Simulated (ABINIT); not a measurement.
# Quasiparticle gap of Te2W (P6_3/mmc) in ABINIT

How does a plane-wave GW calculation on Te2W (P6_3/mmc) run from the first input to the gap?

Calculated with ABINIT 10.8.3; PBEsol and many-body steps on it, plane waves.

This is a report of a sequence of runs, with most program output left out.

## 1. Set-up

The structure is hexagonal, space group P6_3/mmc (No. 194). The conventional cell has a = 3.562 Å, b = 3.562 Å, c = 14.847 Å, α = 90.00°, β = 90.00°, γ = 120.00°. Nearest to Te lie 3 W at 2.73 Å. Nearest to W lie 6 Te at 2.73 Å. Farther neighbours and most contacts between anions are not listed.

The cell and positions are those that the Materials Project relaxed with its own functionals (PBE, PBE+U or r2SCAN), kept fixed. Spin-orbit coupling is left out unless a step names it.

## 2. Ground state

This step: ABINIT 10.8.3; DFT, PBEsol, plane waves, norm-conserving pseudopotentials.

The ground-state density comes first.

The input, run.abi:

```
acell 3*1.0 Angstrom
rprim 
  3.561546647824 -0.000000000006 0.000000000000
  -1.780773323907 3.084389873782 0.000000000000
  0.000000000000 0.000000000000 14.847225700000
ntypat 2
znucl 52 74
natom 6
typat 1 1 1 1 2 2
xred 
  0.333333333333 0.666666666667 0.870815100000
  0.666666666667 0.333333333333 0.129184900000
  0.666666666667 0.333333333333 0.370815100000
  0.333333333333 0.666666666667 0.629184900000
  0.333333333333 0.666666666667 0.250000000000
  0.666666666667 0.333333333333 0.750000000000
pp_dirpath "pseudos"
pseudos "Te.upf, W.upf"
ecut 58
ngkpt 6 6 1
nshiftk 1
shiftk 0 0 0
kptopt 1
chksymbreak 0
nband 69
occopt 1
tolvrs 1e-08
nstep 60
prtwf 0
optforces 0
optstress 0
indata_prefix "in"
outdata_prefix "out"
tmpdata_prefix "tmp"
```

The run is started by

```
> OMP_NUM_THREADS=1 mpirun -n 4 abinit run.abi > log
```

Run time: 3.6 min. Hardware: 4 MPI ranks of Arm Neoverse V1, shared host; peak memory 0.9 GiB; 14 min of CPU time.

Numbers from this step:

```
total energy               : -34704.3914 eV
gap                        : 0.9402 eV
k of the valence top       : 0.3333, 0.3333, 0
k of the conduction bottom : 0.3333, 0.3333, 0
least direct gap           : 0.9402 eV
```

The gap is direct, at (0.333, 0.333, 0.000).

## 3. Empty states on the mesh, 3×3×1 mesh, 169 bands

The sums over transitions need many empty states on a uniform mesh; this step solves for them.

Edit run.abi of step 2 so:

```diff
@@ -19,3 +19,3 @@
 ecut 58
-ngkpt 6 6 1
+ngkpt 3 3 1
 nshiftk 1
@@ -24,9 +24,10 @@
 chksymbreak 0
-nband 69
-occopt 1
-tolvrs 1e-08
+iscf -2
+irdden 1
+istwfk *1
+nband 169
+nbdbuf 14
+tolwfr 1e-09
 nstep 60
-prtwf 0
-optforces 0
-optstress 0
+prtvol 0
 indata_prefix "in"
```

The run is started by

```
> OMP_NUM_THREADS=1 mpirun -n 3 abinit run.abi > log
```

The job ended after 3.3 min (3 MPI ranks; peak memory 0.59 GiB; 9.8 min of CPU time).

This step gave:

| Property | Result |
| --- | --- |
| gap | 0.9402 eV |
| k of the valence top | 0.3333, 0.3333, 0 |
| k of the conduction bottom | 0.3333, 0.3333, 0 |
| least direct gap | 0.9402 eV |
| k points computed | 3 |
| lowest point of the top converged band, above the valence top | 32.19 eV |

On this mesh the gap is 0.940 eV.

## 4. Screening, 3×3×1 mesh, 155 bands, screening to 87.1 eV

The RPA dielectric matrix is built and inverted for each q.

This step: RPA screening on PBEsol, plane waves, norm-conserving pseudopotentials.

Edit run.abi of step 3 so:

```diff
@@ -24,10 +24,11 @@
 chksymbreak 0
-iscf -2
-irdden 1
 istwfk *1
-nband 169
-nbdbuf 14
-tolwfr 1e-09
-nstep 60
-prtvol 0
+occopt 1
+irdwfk 1
+optdriver 3
+nband 155
+ecuteps 3.2
+inclvkb 2
+awtr 1
+symchi 1
 indata_prefix "in"
```

The run is started by

```
> OMP_NUM_THREADS=1 mpirun -n 4 abinit run.abi > log
```

Wall time 2.4 min (4 MPI ranks); peak memory 3.1 GiB.

This step gave:

```
ε∞ with local fields, on this mesh, along the program's q direction : 27.84
the same without local fields                                       : 32.01
plasma frequency                                                    : 32.38 eV
plane waves in the screening matrix                                 : 305
```

Local fields lower ε∞ by 13 %. On a Γ-centred mesh this coarse the value itself is usually too large, while a short band sum pulls it down.

## 5. Self-energy, 3×3×1 mesh, 155 bands, screening to 87.1 eV

The self-energy is evaluated for the states that the input lists, and the levels follow from it, in one-shot runs by the linearised quasiparticle equation.

This step: G0W0 on PBEsol, plane waves, norm-conserving pseudopotentials.

Edit run.abi of step 4 so:

```diff
@@ -27,8 +27,17 @@
 irdwfk 1
-optdriver 3
+optdriver 4
 nband 155
+gwcalctyp 0
+ecutsigx 58
+symsigma 1
+nkptgw 2
+kptgw 
+  0.3333333333 0.3333333333 0.0000000000
+  0.0000000000 0.0000000000 0.0000000000
+bdgw 
+  61 64
+  61 64
 ecuteps 3.2
-inclvkb 2
-awtr 1
-symchi 1
+irdscr 1
+ppmodel 1
 indata_prefix "in"
```

The job ended after 17 s (4 MPI ranks; peak memory 2.3 GiB; 68 s of CPU time).

This step gave:

```yaml
g0w0_gap_on_the_points_computed: 1.441 eV
starting_gap_on_the_mesh: 0.9402 eV
k_of_the_valence_top: 0.3333, 0.3333, 0
k_of_the_conduction_bottom: 0.3333, 0.3333, 0
z_at_the_valence_top: 0.779
z_at_the_conduction_bottom: 0.776
least_direct_g0w0_gap_on_the_computed_points: 1.441 eV
```

The gap on the mesh goes from 0.94 eV to 1.44 eV, a correction of +0.50 eV.

Limits: finite bands, cutoff and mesh; no spin-orbit coupling; coarse k mesh. v1 is the top filled band, c1 the lowest empty one. The levels before and after the correction (eV, zero at the valence-band top of each column):

```tsv
	conduction bottom	valence top
Kohn-Sham	0.94	0.00
G0W0	1.44	0.00
```

```tsv
	level	energy (eV)
Kohn-Sham	(0.333 0.333 0) v2	-0.156
Kohn-Sham	(0.333 0.333 0) v1	0.000
Kohn-Sham	(0.333 0.333 0) c1-c2	0.940
G0W0	(0.333 0.333 0) v2	-0.222
G0W0	(0.333 0.333 0) v1	0.000
G0W0	(0.333 0.333 0) c1-c2	1.441
```

## 6. Where the time went

Times are wall times on the hardware named with each run, good to a factor of about two.

```tsv
step	time	share	memory (GiB)
ground state	3.6 min	37 %	0.9
empty states on the mesh	3.3 min	34 %	0.59
screening	2.4 min	25 %	3.1
self-energy	17 s	3 %	2.3
```

## 7. What came out

* PBEsol gap: 0.94 eV, direct
* G0W0 gap on the mesh: 1.44 eV
* GW settings: 3×3×1 mesh, 155 bands, screening to 87.1 eV, Godby-Needs plasmon pole
* known limits: not at the basis limit; mesh may overstate the screening; no spin-orbit coupling; coarse k mesh

G0W0 moves the gap on the mesh from 0.94 eV to 1.44 eV (+0.50 eV), with Z of 0.78 and 0.78 at the edges. Local fields lower the RPA ε∞ on this mesh from 32.01 to 27.84; a Γ-centred mesh this coarse tends to raise both, most where the direct gap is narrow, while a short band sum lowers them. Only 2 of the mesh's irreducible points were corrected, so a valley elsewhere could overtake. Bands and cutoff are finite, so the gap is not at the basis limit. The miss can reach some tenths of an eV and take either sign; the mesh is an error of its own. In the G0W0 run levels were corrected at 2 k points alone, so a gap called «on the mesh» is the least over those, and an edge elsewhere would be missed. The 3×3×1 mesh is coarse for this cell, which bears on the long-range parts of exchange and screening. The RPA ε∞ on this mesh reaches over 25; with a narrow direct gap a coarse mesh can overstate it, and the correction is then too small. The many-body steps are scalar-relativistic: spin-orbit coupling is not in them.

[Paths, hosts, dates, memory and timing lines, banners, echoed tables and standing remarks are left out of the program output.]

[Logs are printed without paths, hosts, clocks, repeated set-up lines and the standing remarks that a program may print on its own settings, such as how far it seeks lower states.]

[Runs of the session that timed out or met a known fault of the program may be left out.]

[Hosts, paths, dates, database ids (printed as entryN), source tags and the programs' standing remarks are cut or masked in the printed files.]

[G0W0 gaps are taken among the corrected bands and points alone; a level outside them can change the order at an edge.]

[Where the unnamed code stands beside ABINIT at settings called matched, ABINIT's density can come from a denser mesh and the files from another edition; pairs whose starting gaps differed by over 0.03 eV were left out, so agreement reads better than it is.]
